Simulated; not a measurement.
# What other settings do to the phonons of MgTl (Pm-3m)

Which inputs matter for the phonons of MgTl (Pm-3m), and which break the run?

Main program and level: unnamed code; DFT PBEsol, scalar-relativistic, plane waves, PAW.

The database entry behind the starting cell differs from later determinations by our own check (0.1 to 0.3 % short, probably kX units), so it need not match the best structure at ambient conditions.

## 1. The structure

It takes space group Pm-3m (No. 221, cubic). Conventional cell: a = 3.622 Å, b = 3.622 Å, c = 3.622 Å, α = 90.00°, β = 90.00°, γ = 90.00°. Nearest to Mg lie 8 Tl at 3.14 Å. Nearest to Tl lie 8 Mg at 3.14 Å. Farther neighbours are not listed.

## 2. Zone-centre response

The cell comes from relaxations at this level that are not shown. The zone centre comes first: it holds the modes that light can see, as far as symmetry allows. No field response is asked, since the mesh shows no gap.

Contents of input.yaml:

```yaml
crystal:
  lattice:
    - [3.6224807745, 0.0, 0.0]
    - [0.0, 3.6224807745, 0.0]
    - [0.0, 0.0, 3.6224807745]
  atoms:
    - { symbol: Mg, position: [0.0, 0.0, 0.0] }
    - { symbol: Tl, position: [0.5, 0.5, 0.5] }
kpoints:
  mp_grid: { grid: [12, 12, 12] }
hamiltonian:
  xc: pbesol
scf:
  occupations: { method: methfessel_paxton, width: 0.15 }
output:
  eigenvalues: true
phonons:
  method: dfpt
```

Started as:

```
> dft run input.yaml --threads 4 --pin off --max-ram 7168MiB --backend cpu --events-out ev --progress --plain --runs-dir out
```

Numbers of over 12 decimals in the logs are rounded to 6 here.

Log:

```text
Engine: dft, aarch64-unknown-linux-gnu
Pseudopotentials: kind: paw
Pseudopotential: Mg, paw, valence charge 10, recommended cutoff 420 eV (normal), Mg.paw
Pseudopotential: Tl, paw, valence charge 13, recommended cutoff 420 eV (normal), Tl.paw
Functional definition: PBEsol
  exchange = pbesol_x
  correlation = pbesol_c
Crystal: 2 atoms, lattice volume = 47.536 Å³
Basis set: ecut = 420 eV, 925 PW (Γ), exchange–correlation on 50×50×50 points (8 copies of the dense FFT grid, shifted against one another)
Bands: 16, of which v1, the nominal top of the filled ones, is band 12 counted from 1 (11 counted from 0)
Symmetry: 48 space group operations
k-points: 196 of 1728 (irreducible under 8 space group operations, time reversal used)
Non-local potential: Mg, projectors of the file, l = 0: 3, l = 1: 2, l = 2: 1
Non-local potential: Tl, projectors of the file, l = 0: 2, l = 1: 2, l = 2: 2, l = 3: 1
PAW form: soft (Blöchl's): semilocal exchange-correlation on the pseudo side does not see the compensation charge
PAW frozen core: Mg, regenerated for the run's functional, and the local potential with it (the file was generated under x = pbe(κ = 0.804, μ = 0.219515), c = pbe(β = 0.066725))
PAW frozen core: Tl, regenerated for the run's functional, and the local potential with it (the file was generated under x = pbe(κ = 0.804, μ = 0.219515), c = pbe(β = 0.066725))
PAW one-centre angular grid: Mg, 110 points (default); XC on 64 Gauss nodes
PAW one-centre angular grid: Tl, 590 points (default); XC on 64 Gauss nodes
Initial density: superposition of atomic densities (neutral atoms: chi_scale 0, normalization atom), corrected by the library's trained network
Initial wavefunctions: pseudopotential atomic-orbital guess
Functional: x = pbesol(κ = 0.804, μ = 0.123457), c = pbesol(β = 0.046)
SCF iter   1: F=—  HF=-13207.902012 eV  |F-HF|=—  |Δ(HF+E_count)|=         —  Δρ=3.32e-3  dr2=7.51e-3  ethr=1.77e-3  ⟨swp⟩=5.1  Hψ=15162  notcnv=0
preconditioner: auto → none  [insulator: Δε(μ)=0.101 eV  Ē_g=13.673 eV  σ=0.150 eV  W_gap=0.50  n_scr=6 (ndim 8)  ℏωp=20.9 eV  f_vac=0.000  D(μ)=0.53/eV (n_scr^D=0)  ε∞_Penn≈3.3]
SCF iter   2: F=—  HF=-13207.897813 eV  |F-HF|=—  |Δ(HF+E_count)|=   4.20e-3  S|Δr|=    0.00e0  Δρ=9.32e-4  dr2=4.55e-4  ethr=3.26e-5  ⟨swp⟩=2.2  Hψ=6775  notcnv=0  defer=2
SCF iter   3: F=—  HF=-13207.897646 eV  |F-HF|=—  |Δ(HF+E_count)|=   1.68e-4  S|Δr|=    0.00e0  Δρ=1.98e-4  dr2=2.93e-5  ethr=1.98e-6  ⟨swp⟩=2.5  Hψ=5322  notcnv=0  defer=2
SCF iter   4: F=—  HF=-13207.897636 eV  |F-HF|=—  |Δ(HF+E_count)|=   1.01e-5  S|Δr|=    0.00e0  Δρ=6.89e-5  dr2=1.37e-6  ethr=1.28e-7  ⟨swp⟩=2.0  Hψ=4493  notcnv=0  defer=2
SCF iter   5: F=—  HF=-13207.897636 eV  |F-HF|=—  |Δ(HF+E_count)|=   3.50e-7  S|Δr|=    0.00e0  Δρ=1.03e-5  dr2=7.86e-8  ethr=5.96e-9  ⟨swp⟩=2.0  Hψ=5286  notcnv=0  defer=2
SCF iter   6: F=—  HF=-13207.897636 eV  |F-HF|=—  |Δ(HF+E_count)|=   2.75e-8  S|Δr|=    0.00e0  Δρ=3.44e-6  dr2=5.00e-9  ethr=3.42e-10  ⟨swp⟩=2.1  Hψ=3671  notcnv=0  defer=2
SCF iter   7: F=-13207.897636 eV  HF=-13207.897636 eV  |F-HF|=1.82e-12  |Δ(HF+E_count)|=  1.35e-10  S|Δr|=    0.00e0  Δρ=1.77e-7  dr2=7.45e-12  ethr=1.00e-12  ⟨swp⟩=6.3  Hψ=16037  notcnv=0
SCF 1 converged in 7 iterations: F = -13207.897636 eV  dr2 = 7.45e-12
  greatest PAW one-centre occupation: 1.000 electrons in one spin orbital (limit 2), on the Mg atom at site 0 (counted from 0), in its partial waves of l = 0
DFPT response loops at Γ: preconditioner auto → Kerker (q_TF=auto, 2.417 Å⁻¹) (partly filled bands, converged f_vac=0.000); β = 1.00, the filter's whole step (`scf.mixing.beta` (0.50) is not read by the response loops under this deck's `scf.mixing.preconditioner`; to damp them name `kerker` or `kerker_dos`, under which they read `scf.mixing.beta`, and type it under 1.00, their step now; both keys bind the ground state too); Broyden in place of MSR1
SCF converged after 7 iterations
Stability not checked: this state was not tested for a lower state beside it, because cold or Methfessel-Paxton smearing, or corrected tetrahedra, fill the levels in a way that the test cannot read (fill_not_monotonic; see scf.lower_state_search)
Free energy (F): -13207.897636 eV
Harris-Foulkes:  -13207.897636 eV  (|F-HF|=1.82e-12)
Internal energy: -13207.899026 eV  (E = F + TS)
E sigma→0 (E₀):  -13207.897984 eV
Entropy (-TS):   0.001390 eV (0.695 meV/atom)
Fermi energy:    9.303212 eV
--- Per-component energies (eV) ---
  E_band       = -332.955160
  E_kinetic    = 409.825679
  E_local      = -2412.596281  (includes V_loc(G=0)·N_el)
  E_nonlocal   = 414.916454
  E_hartree    = 868.316387
  E_xc         = -257.669488
  E_vxc        = -179.820758  (∫ρ·V_xc dr)
  E_paw        = -10299.424749  (= ΣΔE_a)
  E_vpaw       = -301.913048  (= ΣTr[D̂ρ^β])
  E_aug_tail   = 0.000034  (compensation charges beyond the density's cutoff)
  E_ewald      = -1931.364189
  E_core_change = 0.097127  (= ΣΔE_core)
  E_smearing   = 0.001390  (= −TS)
  E_closure    = -0.000000  (closes the sum)
  Σ components = -13207.897636   (vs F -13207.897636, Δ=0.00e0)
--- Band table (eV; the first three rows and the last of 196) ---
  k-point 0: bands = [... 8 lower, -2.1008, -0.3467, 11.7507, 11.7507, 11.7507, 12.8376, 14.5992, 14.5992]
  k-point 1: bands = [... 8 lower, -2.0999, -0.2648, 10.5913, 11.8441, 11.8441, 13.3447, 14.6351, 15.4369]
  k-point 2: bands = [... 8 lower, -2.0972, -0.0175, 8.9689, 12.1184, 12.1184, 13.6910, 14.7404, 17.2686]
  k-point 195: bands = [... 8 lower, -1.8939, 5.6837, 9.0106, 9.0106, 9.0106, 11.4034, 11.4034, 11.4034]
--- Phonons (Γ-DFPT): 2 representative perturbations + reference, on 196 of 1728 k-points (Σ response iterations 6) ---
  k mesh reduced under 8 symmetry operations, with k and −k counted as one. Each operation leaves every solved perturbation unchanged. A smaller set is not used because it would not reduce the number of displacements times k-points to solve
  ASR residual: 3.610e-5 → 0.000e0 eV/Å²; symmetrization residual: 3.987e-6 eV/Å²
  ASR residual per site (eV/Å²): 2.86e-5 3.61e-5
  Γ frequencies (cm⁻¹): 0.00 0.00 0.00 148.94 148.94 148.94
  non-analytic LO–TO correction: not included (Born effective charges unavailable; polar crystals: no LO–TO splitting at Γ)
```

Run time: 31 s. Hardware: 4 threads of Arm Neoverse N1, shared host; peak memory 0.65 GiB; 68 s of CPU time.

In the SCF lines HF is the Harris–Foulkes energy and dr2 the Hartree energy of the density residual, in eV; the loop may stop once dr2 is under the threshold and the program's other checks hold. Hψ counts applications of the Hamiltonian.

Numbers from this step:

```
volume per atom                                         : 23.77 Å³
gap on the k-mesh                                       : 0 eV
sum-rule residual before enforcement                    : 3.61e-5 eV/Å²
point group                                             : m-3m
highest optical mode at the zone centre (no LO-TO term) : 148.9 cm⁻¹
lowest optical zone-centre mode                         : 148.9 cm⁻¹
```

Patterns of degenerate modes are one choice out of their space. The modes at Γ (shares of kinetic energy by element, %):

```
mode  frequency (cm⁻¹)  symmetry  Mg %  Tl %
   1               0.0  acoustic    11    89
   2               0.0  acoustic    11    89
   3               0.0  acoustic    11    89
   4             148.9       T1u    89    11
   5             148.9       T1u    89    11
   6             148.9       T1u    89    11
```

Displacements in mode 4 (148.9 cm⁻¹), the largest set to 1:
```
Mg1  0.00  0.00  1.00
Tl2  0.00  0.00 -0.12
```

Before it was imposed, the acoustic sum rule was missed by 3.6e-5 eV/Å². Small misses are needed for a sound result but don't prove that mesh and cutoff are converged. The lowest optical mode is real, 149 cm⁻¹.

## 3. Phonons on a q mesh

Stability and thermal properties need the whole zone. Linear response on a 4×4×4 q mesh gives force constants as far as a supercell of that size would.

Changes to input.yaml since step 2:

```diff
@@ -18 +18,8 @@
   method: dfpt
+  qmesh: [4, 4, 4]
+  temperatures: { t_max: 1000, t_step: 50 }
+  qpath:
+    path:
+      - [[0.0, 0.0, 0.0], [0.0, 0.5, 0.0], [0.5, 0.5, 0.0], [0.0, 0.0, 0.0], [0.5, 0.5, 0.5], [0.0, 0.5, 0.0]]
+      - [[0.5, 0.5, 0.5], [0.5, 0.5, 0.0]]
+    npoints: 10
```

Log:

```text
[...]
Crystal: 2 atoms, lattice volume = 47.536 Å³
Basis set: ecut = 420 eV, 925 PW (Γ), exchange–correlation on 50×50×50 points (8 copies of the dense FFT grid, shifted against one another)
Bands: 16, of which v1, the nominal top of the filled ones, is band 12 counted from 1 (11 counted from 0)
Symmetry: 48 space group operations
k-points: 84 of 1728
[...]
SCF iter   1: F=—  HF=-13207.902030 eV  |F-HF|=—  |Δ(HF+E_count)|=         —  Δρ=3.33e-3  dr2=7.53e-3  ethr=1.77e-3  ⟨swp⟩=5.2  Hψ=6540  notcnv=0
[...]
SCF iter   7: F=-13207.897636 eV  HF=-13207.897636 eV  |F-HF|=3.64e-12  |Δ(HF+E_count)|=  1.47e-10  S|Δr|=    0.00e0  Δρ=1.78e-7  dr2=7.73e-12  ethr=1.00e-12  ⟨swp⟩=6.3  Hψ=6852  notcnv=0
SCF 1 converged in 7 iterations: F = -13207.897636 eV  dr2 = 7.73e-12
[...]
phonons: the bands overlap, so this run is a metal and interpolates without the dipole-dipole term. If the crystal is really an insulator or semiconductor, its LO-TO splitting is missing
NSCF: frozen V_eff on 84 k-points
WARN: eigensolver did not converge in 5 slots of this pass, the one above among them; of largest residual over every band (k=53): 1 band(s) unlocked (lowest unlocked band 15, counted from 0; max residual 1.87e-4 eV among the unlocked bands, 1.87e-4 eV over every band); of lowest unlocked band (k=3): band 15
[...]
DFPT response loops at q = (0, 0, 0) (fractional): preconditioner auto → Kerker (q_TF=auto, 2.417 Å⁻¹) (partly filled bands, converged f_vac=0.000); β = 1.00, the filter's whole step (`scf.mixing.beta` (0.50) is not read by the response loops under this deck's `scf.mixing.preconditioner`; to damp them name `kerker` or `kerker_dos`, under which they read `scf.mixing.beta`, and type it under 1.00, their step now; both keys bind the ground state too); Broyden in place of MSR1
[...]
SCF converged after 7 iterations
[...]
Free energy (F): -13207.897636 eV
[...]
Internal energy: -13207.899026 eV  (E = F + TS)
E sigma→0 (E₀):  -13207.897984 eV
Entropy (-TS):   0.001390 eV (0.695 meV/atom)
Fermi energy:    9.303212 eV
[...]
--- Band table (eV; the first three rows and the last of 84) ---
  k-point 0: bands = [... 8 lower, -2.1008, -0.3467, 11.7507, 11.7507, 11.7507, 12.8376, 14.5992, 14.5992]
  k-point 1: bands = [... 8 lower, -2.0999, -0.2648, 10.5913, 11.8441, 11.8441, 13.3447, 14.6351, 15.4369]
  k-point 2: bands = [... 8 lower, -2.0972, -0.0175, 8.9689, 12.1184, 12.1184, 13.6910, 14.7404, 17.2686]
  k-point 83: bands = [... 8 lower, -1.8939, 5.6837, 9.0106, 9.0106, 9.0106, 11.4034, 11.4034, 11.4034]
--- Phonons (Γ-DFPT): 2 representative perturbations + reference (Σ response iterations 6) ---
  ASR residual: 3.187e-5 → 0.000e0 eV/Å²; symmetrization residual: 3.702e-6 eV/Å²
  ASR residual per site (eV/Å²): 2.32e-5 3.19e-5
  Γ frequencies (cm⁻¹): 0.00 0.00 0.00 148.94 148.94 148.94
--- Phonons (arbitrary-q DFPT): 10 irreducible q on the 4×4×4 mesh ---
  q = [0.0000, 0.0000, 0.0000] (star 1, of the zone-centre solve; hermiticity 4.18e-6, symmetrization 2.48e-11): -0.00 -0.00 0.00 148.94 148.94 148.94
  q = [0.0000, 0.0000, 0.2500] (star 6, 4 solved perturbations in 1848 linear systems a pass and spin channel, the states on 588 of 1728 k-point pairs; hermiticity 2.60e-6, symmetrization 1.52e-12): 27.23 27.23 51.62 140.15 140.15 155.89
[...]
q = [0.0000, 0.2500, -0.5000] (star 12, 6 solved perturbations on 588 of 1728 k-point pairs; hermiticity 3.49e-6, symmetrization 2.14e-13): 44.59 49.71 50.60 135.09 159.04 169.03
[...]
sum rule: each row above includes the acoustic sum rule's correction from the zone centre's row sums; it moved no ω² by more than (0.51 cm⁻¹)²
  mesh force constants: q→R imaginary residual 3.51e-18; ASR residual 3.187e-5 → 0.000e0 eV/Å²; symmetrization residual 8.882e-16 eV/Å²
  interpolated dispersion: 62 rows × 6 modes
  density of states and harmonic sums: on the 20×20×20 q-mesh, interpolated from the force constants of a 4×4×4 supercell (no non-analytic term)
  largest difference from the sums on the solved wave vectors: F 1.59e-2 eV, S 1.99e-5 and C_V 4.01e-6 eV/K
  zero-point energy: 0.036880 eV/cell   skipped modes (ω ≤ 0): 3   left out of the sums: 6.25e-5 of the cell's modes: C_V's classical limit lies that fraction below 3 k_B per atom; for a crystal, a wire or a layer, F and S can be off by more, and a phonons.interpolated_qmesh denser along its periods is the remedy for the sampling
```

It took 12 min on 4 threads; peak memory 1.9 GiB; 35 min of CPU time.

Numbers from this step:

```
sum-rule residual before enforcement                       : 3.19e-5 eV/Å²
lowest frequency on the path                               : 0 cm⁻¹
highest frequency on the path or at a solved wavevector    : 175.7 cm⁻¹
mean frequency                                             : 99.2 cm⁻¹
Debye temperature (second moment)                          : 211 K
logarithmic mean frequency                                 : 81.5 cm⁻¹
lowest mode on the q mesh (acoustic modes at Γ apart)      : 22.45 cm⁻¹
zero-point energy per atom                                 : 18.44 meV
heat capacity at 300 K                                     : 24.34 J/(mol atoms K)
vibrational entropy at 300 K                               : 48.68 J/(mol atoms K)
edges of the widest gap between branches, on path and mesh : 72.7, 129.3 cm⁻¹
```

Frequencies (cm⁻¹) solved at each irreducible wavevector; negative means imaginary. Frequencies by wavevector, by row:

| q in reciprocal lattice units | star | mode 1 | mode 2 | mode 3 | mode 4 | mode 5 | mode 6 |
| --- | --- | --- | --- | --- | --- | --- | --- |
| 0 0 0 | 1 | 0 | 0 | 0 | 148.9 | 148.9 | 148.9 |
| 0 0 0.25 | 6 | 27.2 | 27.2 | 51.6 | 140.2 | 140.2 | 155.9 |
| 0 0 -0.5 | 3 | 45.7 | 45.7 | 72.7 | 129.3 | 129.3 | 171.7 |
| 0 0.25 0.25 | 12 | 22.4 | 40.6 | 60.4 | 138 | 143.3 | 161.2 |
| 0 0.25 -0.5 | 12 | 44.6 | 49.7 | 50.6 | 135.1 | 159 | 169 |
| 0 -0.5 -0.5 | 3 | 30.4 | 30.4 | 53 | 138.9 | 175.7 | 175.7 |
| 0.25 0.25 0.25 | 8 | 40.8 | 40.8 | 55 | 153.8 | 153.8 | 157.7 |
| 0.25 0.25 -0.5 | 12 | 40.1 | 48.8 | 60 | 139.7 | 162.1 | 165.7 |
| 0.25 -0.5 -0.5 | 6 | 48 | 48 | 61.6 | 144.4 | 166.6 | 166.6 |
| -0.5 -0.5 -0.5 | 1 | 62.1 | 62.1 | 62.1 | 147.5 | 147.5 | 147.5 |

Symmetry leaves 10 wavevectors to solve. The lowest mode among them, the acoustic zeros apart, lies at q = (0, 0.25, 0.25) and is real, 22.4 cm⁻¹.

## 4. Test: one atom moved

The change under test: one atom moved. Away from rest the second derivatives are not those of a minimum. Against the base run the input also has no q mesh and a cap on SCF iterations.

input.yaml, the sections that differ from step 3:

```yaml
crystal:
  lattice:
    - [3.6224807745, 0.0, 0.0]
    - [0.0, 3.6224807745, 0.0]
    - [0.0, 0.0, 3.6224807745]
  atoms:
    - { symbol: Mg, position: [0.0220843132, 0.0, 0.0] }
    - { symbol: Tl, position: [0.5, 0.5, 0.5] }
scf:
  occupations: { method: methfessel_paxton, width: 0.15 }
  max_iter: 70
phonons:
  method: dfpt
# kpoints, hamiltonian, output: as in step 3
```

Log:

```text
zone centre: on kpoints.mp_grid the ground state, and the responses unless they are solved on pairs of k-points, stand on 343 of the mesh's 1728 k-points, reduced under 4 symmetry operations, with k and −k counted as one. Each operation leaves every solved displacement unchanged or reverses it
[...]
Crystal: 2 atoms, lattice volume = 47.536 Å³
Basis set: ecut = 420 eV, 925 PW (Γ), exchange–correlation on 50×50×50 points (8 copies of the dense FFT grid, shifted against one another)
Bands: 16, of which v1, the nominal top of the filled ones, is band 12 counted from 1 (11 counted from 0)
Symmetry: 8 space group operations
k-points: 343 of 1728 (irreducible under 4 space group operations, time reversal used)
[...]
SCF iter   1: F=—  HF=-13207.896378 eV  |F-HF|=—  |Δ(HF+E_count)|=         —  Δρ=3.32e-3  dr2=7.46e-3  ethr=1.77e-3  ⟨swp⟩=5.1  Hψ=26459  notcnv=0
[...]
SCF iter   9: F=-13207.891969 eV  HF=-13207.891969 eV  |F-HF|=0.00e0  |Δ(HF+E_count)|=  3.64e-12  S|Δr|=    0.00e0  Δρ=4.10e-8  dr2=9.38e-13  ethr=1.00e-12  ⟨swp⟩=6.4  Hψ=23059  notcnv=0
the search or the solves at the SCF's close seem to have found levels that the self-consistency loop had missed (the run counts 4). By its estimate they hold under 1e-12 electrons; where the run keeps them, the occupations were computed again with them
SCF 1 converged in 9 iterations: F = -13207.891969 eV  dr2 = 9.38e-13
[...]
SCF converged after 9 iterations
[...]
Free energy (F): -13207.891969 eV
[...]
Internal energy: -13207.893367 eV  (E = F + TS)
E sigma→0 (E₀):  -13207.892319 eV
Entropy (-TS):   0.001397 eV (0.699 meV/atom)
Fermi energy:    9.302338 eV
[...]
--- Band table (eV; the first three rows and the last of 343) ---
  k-point 0: bands = [... 8 lower, -2.1040, -0.3492, 11.7483, 11.7483, 11.7546, 12.8366, 14.5977, 14.5992]
  k-point 1: bands = [... 8 lower, -2.1030, -0.2674, 10.5891, 11.8417, 11.8499, 13.3408, 14.6340, 15.4370]
  k-point 2: bands = [... 8 lower, -2.1003, -0.0201, 8.9673, 12.1161, 12.1242, 13.6862, 14.7393, 17.2679]
  k-point 342: bands = [... 8 lower, -1.8970, 5.6768, 8.9992, 8.9992, 9.0163, 11.3993, 11.4150, 11.4150]
[...]
ASR residual: 2.071e-5 → 0.000e0 eV/Å²; symmetrization residual: 5.785e-6 eV/Å²
  ASR residual per site (eV/Å²): 2.07e-5 7.11e-6
  Γ frequencies (cm⁻¹): 0.00 0.00 0.00 148.64 150.26 150.26
[...]
```

It took 54 s on 4 threads; peak memory 0.89 GiB; 3.5 min of CPU time.

The run finished. A setting was moved off its sound value on purpose, so it serves as a test and not as the result.

The fault put into the input: an atom off its rest position.

(Part 1 of 2 ends here.)

[Logs are printed without paths, hosts, clocks, repeated set-up lines and the standing remarks that a program may print on its own settings, such as how far it seeks lower states.]

[Hosts, paths, dates, database ids (printed as entryN), source tags and the programs' standing remarks are cut or masked in the printed files.]
